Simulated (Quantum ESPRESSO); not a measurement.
# The valence band of MnSb as photoemission sees it, part 17 of 19

What would valence photoemission of MnSb look like, and what sets its shape?

Quantum ESPRESSO 7.5; DFT, PBE, plane waves, ultrasoft GBRV pseudopotentials, scalar-relativistic (the session's first sound run).

So far. Step 11 (Antiparallel moments: bands): Of the bands kept, 6 cross the Fermi level on this path, both spins counted. Step 15 (With LDA: bands): Of the bands kept, 5 cross the Fermi level on this path, both spins counted.

The database entry behind the starting cell differs from later determinations by our own check (a about 0.5 % long), so it need not match the best structure at ambient conditions.

### 19. Other settings: self-consistent run: ecutrho = 480.0

This step: DFT, PBE, plane waves, ultrasoft GBRV pseudopotentials, scalar-relativistic; changed: ecutrho = 480.0 (Quantum ESPRESSO 7.5).

Some settings are changed to see whether the read-outs move.

Contents of scf.in:

```
&control
  calculation = 'scf'
  prefix = 'pes'
  outdir = './tmp'
  pseudo_dir = './pp'
  tprnfor = .true.
  tstress = .true.
/
&system
  ibrav = 0
  nat = 4
  ntyp = 2
  ecutwfc = 40.0
  ecutrho = 480.0
  occupations = 'smearing'
  nbnd = 44
  smearing = 'fd'
  degauss = 0.00367
  nspin = 2
  starting_magnetization(2) = 0.267
/
&electrons
  conv_thr = 2.4e-08
  mixing_beta = 0.3
  electron_maxstep = 120
/
ATOMIC_SPECIES
Sb 121.7600 sb_pbe_v1.4.uspp.F.UPF
Mn 54.9380 mn_pbe_v1.5.uspp.F.UPF
CELL_PARAMETERS angstrom
 4.150000000 0.000000000 0.000000000
 -2.075000000 3.594005426 0.000000000
 0.000000000 0.000000000 5.780000000
ATOMIC_POSITIONS crystal
Sb 0.666666667 0.333333333 0.750000000
Sb 0.333333333 0.666666667 0.250000000
Mn 0.000000000 0.000000000 0.500000000
Mn 0.000000000 0.000000000 0.000000000
K_POINTS automatic
12 12 6 0 0 0
```

The run is started by

```bash
OMP_NUM_THREADS=1 mpirun -n 4 pw.x -nk 4 -in scf.in > scf.out
```

The log of the run:

```text
[banner, memory and clock lines left out]
Program PWSCF v.7.5 starts

          URL

     Message from routine setup:
     using ibrav=0 with symmetry is DISCOURAGED, use correct ibrav instead

     G-vector sticks info

     bravais-lattice index     =            0
     lattice parameter (alat)  =       7.8424  a.u.
     unit-cell volume          =     581.7699 (a.u.)^3
     number of atoms/cell      =            4
     number of atomic types    =            2
     number of electrons       =        60.00
     number of Kohn-Sham states=           44
     kinetic-energy cutoff     =      40.0000  Ry
     charge density cutoff     =     480.0000  Ry
     scf convergence threshold =      2.4E-08
     mixing beta               =       0.3000
     number of iterations used =            8  plain     mixing
     Exchange-correlation=  SLA  PW   PBX  PBC
                           (   1   4   3   4   0   0   0)

     celldm(1)=   7.842363  celldm(2)=   0.000000  celldm(3)=   0.000000
     celldm(4)=   0.000000  celldm(5)=   0.000000  celldm(6)=   0.000000

     crystal axes: (cart. coord. in units of alat)
               a(1) = (   1.000000   0.000000   0.000000 )
               a(2) = (  -0.500000   0.866025   0.000000 )
               a(3) = (   0.000000   0.000000   1.392771 )

     reciprocal axes: (cart. coord. in units 2 pi/alat)
               b(1) = (  1.000000  0.577350 -0.000000 )
               b(2) = (  0.000000  1.154701  0.000000 )
               b(3) = (  0.000000 -0.000000  0.717993 )

     PseudoPot. # 1 for Sb read from file:
     ./pp/sb_pbe_v1.4.uspp.F.UPF
     Pseudo is Ultrasoft + core correction, Zval = 15.0
     Generated by new atomic code, or converted to UPF format
     Using radial grid of  891 points,  6 beta functions with:
                l(1) =   0
                l(2) =   0
                l(3) =   1
                l(4) =   1
                l(5) =   2
                l(6) =   2
     Q(r) pseudized with  8 coefficients,  rinner =    1.350   1.350   1.350
                                                       1.350   1.350

     PseudoPot. # 2 for Mn read from file:
     ./pp/mn_pbe_v1.5.uspp.F.UPF
     Pseudo is Ultrasoft + core correction, Zval = 15.0
     Generated by new atomic code, or converted to UPF format
     Using radial grid of  859 points,  6 beta functions with:
                l(1) =   0
                l(2) =   0
                l(3) =   1
                l(4) =   1
                l(5) =   2
                l(6) =   2
     Q(r) pseudized with  8 coefficients,  rinner =    0.950   0.950   0.950
                                                       0.950   0.950

     atomic species   valence    mass     pseudopotential
     Sb               15.00   121.76000     Sb( 1.00)
     Mn               15.00    54.93800     Mn( 1.00)

     Starting magnetic structure
     atomic species   magnetization
     Sb              0.000
     Mn              0.267

     24 Sym. Ops., with inversion, found (12 have fractional translation)

   Cartesian axes

     site n.     atom                  positions (alat units)
         1        Sb     tau(   1) = (   0.5000000   0.2886751   1.0445783  )
         2        Sb     tau(   2) = (  -0.0000000   0.5773503   0.3481928  )
         3        Mn     tau(   3) = (   0.0000000   0.0000000   0.6963855  )
         4        Mn     tau(   4) = (   0.0000000   0.0000000   0.0000000  )

     number of k points=    76  Fermi-Dirac smearing, width (Ry)=  0.0037
                       cart. coord. in units 2pi/alat
        k(    1) = (   0.0000000   0.0000000   0.0000000), wk =   0.0011574
        k(    2) = (   0.0000000   0.0000000   0.1196655), wk =   0.0023148
        k(    3) = (   0.0000000   0.0000000   0.2393310), wk =   0.0023148
        k(    4) = (   0.0000000   0.0000000  -0.3589965), wk =   0.0011574
        k(    5) = (   0.0000000   0.0962250   0.0000000), wk =   0.0069444
        k(    6) = (   0.0000000   0.0962250   0.1196655), wk =   0.0138889
        k(    7) = (   0.0000000   0.0962250   0.2393310), wk =   0.0138889
        k(    8) = (   0.0000000   0.0962250  -0.3589965), wk =   0.0069444
        k(    9) = (   0.0000000   0.1924501   0.0000000), wk =   0.0069444
        k(   10) = (   0.0000000   0.1924501   0.1196655), wk =   0.0138889
        k(   11) = (   0.0000000   0.1924501   0.2393310), wk =   0.0138889
        k(   12) = (   0.0000000   0.1924501  -0.3589965), wk =   0.0069444
        k(   13) = (   0.0000000   0.2886751   0.0000000), wk =   0.0069444
        k(   14) = (   0.0000000   0.2886751   0.1196655), wk =   0.0138889
        k(   15) = (   0.0000000   0.2886751   0.2393310), wk =   0.0138889
        k(   16) = (   0.0000000   0.2886751  -0.3589965), wk =   0.0069444
[...]
k(   69) = (   0.2500000   0.5292377   0.0000000), wk =   0.0138889
        k(   70) = (   0.2500000   0.5292377   0.1196655), wk =   0.0277778
        k(   71) = (   0.2500000   0.5292377   0.2393310), wk =   0.0277778
        k(   72) = (   0.2500000   0.5292377  -0.3589965), wk =   0.0138889
        k(   73) = (   0.3333333   0.5773503   0.0000000), wk =   0.0023148
        k(   74) = (   0.3333333   0.5773503   0.1196655), wk =   0.0046296
        k(   75) = (   0.3333333   0.5773503   0.2393310), wk =   0.0046296
        k(   76) = (   0.3333333   0.5773503  -0.3589965), wk =   0.0023148

     Dense  grid:   103349 G-vectors     FFT dimensions: (  60,  60,  80)

     Smooth grid:    19843 G-vectors     FFT dimensions: (  32,  32,  48)

     Check: negative core charge=   -0.000012
     Generating pointlists ...
     new r_m :   0.2781 (alat units)  2.1811 (a.u.) for type    1
     new r_m :   0.2781 (alat units)  2.1811 (a.u.) for type    2

     Initial potential from superposition of free atoms

     starting charge      56.9998, renormalised to      60.0000
     Starting wfcs are   44 randomized atomic wfcs

     per-process dynamical memory:   141.9 Mb

     Self-consistent Calculation

     iteration #  1     ecut=    40.00 Ry     beta= 0.30
     Davidson diagonalization with overlap
     ethr =  1.00E-02,  avg # of iterations =  5.9

     total energy              =    -789.51515141 Ry
     estimated scf accuracy    <      10.89594255 Ry

     total magnetization       =     4.83 Bohr mag/cell
     absolute magnetization    =     5.13 Bohr mag/cell

     iteration #  2     ecut=    40.00 Ry     beta= 0.30
     Davidson diagonalization with overlap
     ethr =  1.00E-02,  avg # of iterations =  3.1

     total energy              =    -790.43213106 Ry
     estimated scf accuracy    <      13.97861722 Ry

     total magnetization       =     2.44 Bohr mag/cell
     absolute magnetization    =     3.03 Bohr mag/cell

     iteration #  3     ecut=    40.00 Ry     beta= 0.30
     Davidson diagonalization with overlap
     ethr =  1.00E-02,  avg # of iterations =  1.9

     total energy              =    -792.23259702 Ry
     estimated scf accuracy    <       0.62685425 Ry

     total magnetization       =     6.48 Bohr mag/cell
     absolute magnetization    =     7.04 Bohr mag/cell

     iteration #  4     ecut=    40.00 Ry     beta= 0.30
     Davidson diagonalization with overlap
     ethr =  1.04E-03,  avg # of iterations =  1.9

     total energy              =    -792.31465330 Ry
     estimated scf accuracy    <       0.01858610 Ry

     total magnetization       =     6.47 Bohr mag/cell
     absolute magnetization    =     7.16 Bohr mag/cell

     iteration #  5     ecut=    40.00 Ry     beta= 0.30
     Davidson diagonalization with overlap
     ethr =  3.10E-05,  avg # of iterations =  4.1

     total energy              =    -792.32096605 Ry
     estimated scf accuracy    <       0.00480198 Ry

     total magnetization       =     6.60 Bohr mag/cell
     absolute magnetization    =     7.36 Bohr mag/cell

     iteration #  6     ecut=    40.00 Ry     beta= 0.30
     Davidson diagonalization with overlap
     ethr =  8.00E-06,  avg # of iterations =  2.3

     negative rho (up, down):  0.000E+00 1.362E-05

     total energy              =    -792.32224494 Ry
     estimated scf accuracy    <       0.00285481 Ry

     total magnetization       =     6.67 Bohr mag/cell
     absolute magnetization    =     7.49 Bohr mag/cell

     iteration #  7     ecut=    40.00 Ry     beta= 0.30
     Davidson diagonalization with overlap
     ethr =  4.76E-06,  avg # of iterations =  1.7

     negative rho (up, down):  0.000E+00 3.758E-05

     total energy              =    -792.32285476 Ry
     estimated scf accuracy    <       0.00031715 Ry

     total magnetization       =     6.70 Bohr mag/cell
     absolute magnetization    =     7.57 Bohr mag/cell

     iteration #  8     ecut=    40.00 Ry     beta= 0.30
     Davidson diagonalization with overlap
     ethr =  5.29E-07,  avg # of iterations =  2.2

     negative rho (up, down):  0.000E+00 4.405E-05

     total energy              =    -792.32296130 Ry
     estimated scf accuracy    <       0.00007157 Ry

     total magnetization       =     6.73 Bohr mag/cell
     absolute magnetization    =     7.62 Bohr mag/cell

     iteration #  9     ecut=    40.00 Ry     beta= 0.30
     Davidson diagonalization with overlap
     ethr =  1.19E-07,  avg # of iterations =  2.1

     negative rho (up, down):  0.000E+00 5.246E-05

     total energy              =    -792.32297860 Ry
     estimated scf accuracy    <       0.00001901 Ry

     total magnetization       =     6.74 Bohr mag/cell
     absolute magnetization    =     7.64 Bohr mag/cell

     iteration # 10     ecut=    40.00 Ry     beta= 0.30
     Davidson diagonalization with overlap
     ethr =  3.17E-08,  avg # of iterations =  2.0

     negative rho (up, down):  0.000E+00 5.243E-05

     total energy              =    -792.32298597 Ry
     estimated scf accuracy    <       0.00000049 Ry

     total magnetization       =     6.75 Bohr mag/cell
     absolute magnetization    =     7.66 Bohr mag/cell

     iteration # 11     ecut=    40.00 Ry     beta= 0.30
     Davidson diagonalization with overlap
     ethr =  8.24E-10,  avg # of iterations =  2.8

     negative rho (up, down):  0.000E+00 5.171E-05

     total energy              =    -792.32298630 Ry
     estimated scf accuracy    <       0.00000073 Ry

     total magnetization       =     6.75 Bohr mag/cell
     absolute magnetization    =     7.66 Bohr mag/cell

     iteration # 12     ecut=    40.00 Ry     beta= 0.30
     Davidson diagonalization with overlap
     ethr =  8.24E-10,  avg # of iterations =  2.4

     negative rho (up, down):  0.000E+00 5.165E-05

     total energy              =    -792.32298659 Ry
     estimated scf accuracy    <       0.00000002 Ry

     total magnetization       =     6.75 Bohr mag/cell
     absolute magnetization    =     7.66 Bohr mag/cell

     iteration # 13     ecut=    40.00 Ry     beta= 0.30
     Davidson diagonalization with overlap
     ethr =  4.04E-11,  avg # of iterations =  2.0

     negative rho (up, down):  0.000E+00 5.167E-05

     Magnetic moment per site  (integrated on atomic sphere of radius R)
     atom   1 (R=0.278)  charge= 12.4832  magn= -0.1293
     atom   2 (R=0.278)  charge= 12.4832  magn= -0.1293
     atom   3 (R=0.278)  charge= 13.7151  magn=  3.4651
     atom   4 (R=0.278)  charge= 13.7151  magn=  3.4651

     End of self-consistent calculation

     Number of k-points >= 100: set verbosity='high' to print the bands.

     the Fermi energy is    12.1484 ev

!    total energy              =    -792.32298669 Ry
     estimated scf accuracy    <          1.9E-09 Ry
     smearing contrib. (-TS)   =      -0.00125100 Ry
     internal energy E=F+TS    =    -792.32173569 Ry

     The total energy is F=E-TS. E is the sum of the following terms:
     one-electron contribution =    -398.86634915 Ry
     hartree contribution      =     228.85624279 Ry
     xc contribution           =    -141.47065790 Ry
     ewald contribution        =    -480.84097143 Ry

     total magnetization       =     6.75 Bohr mag/cell
     absolute magnetization    =     7.66 Bohr mag/cell

     convergence has been achieved in  13 iterations

     negative rho (up, down):  0.000E+00 5.167E-05

     Forces acting on atoms (cartesian axes, Ry/au):

     atom    1 type  1   force =    -0.00000000   -0.00000000   -0.00000000
     atom    2 type  1   force =     0.00000000    0.00000000    0.00000000
     atom    3 type  2   force =    -0.00000000   -0.00000000    0.00000000
     atom    4 type  2   force =    -0.00000000    0.00000000    0.00000000

     Total force =     0.000000     Total SCF correction =     0.000000

     Computing stress (Cartesian axis) and pressure

     negative rho (up, down):  0.000E+00 5.167E-05
          total   stress  (Ry/bohr**3)                   (kbar)     P=      -27.86
  -0.00016206   0.00000000   0.00000000          -23.84        0.00        0.00
   0.00000000  -0.00016206  -0.00000000            0.00      -23.84       -0.00
   0.00000000   0.00000000  -0.00024408            0.00        0.00      -35.91

     XML data file, charge density, pseudopotentials, collected wavefunctions

                                        0.00s GPU  (    1869 calls)
```

It took 84 s on 4 MPI ranks of Arm Neoverse V2, shared host.

This step gave:

```yaml
free_energy: -10780.1034 eV
fermi_energy: 12.15 eV
pressure: -2.786 GPa
absolute_magnetization: 7.66 μB
magnetization: 6.75 μB
site_moments: -0.1293, -0.1293, 3.465, 3.465 μB
```

Against step 2 (now other density grid), the free energy moves by -0.2 meV an atom and the pressure goes from -2.92 to -2.79 GPa. The total energy is settled to 1 meV an atom between these two settings.

(Part 17 of 19 ends here.)

[Logs are printed without paths, hosts, clocks, repeated set-up lines and the standing remarks that a program may print on its own settings, such as how far it seeks lower states.]

[Hosts, paths, dates, database ids (printed as entryN), source tags and the programs' standing remarks are cut or masked in the printed files.]

[Maps of the electrostatic potential energy from the unnamed code leave out the sawtooth potential of an applied field or a dipole correction, so their vacuum need not be flat; work functions include it.]

[Peak lists hold at most the 14 tallest peaks of each spectrum; further lines can be left out.]
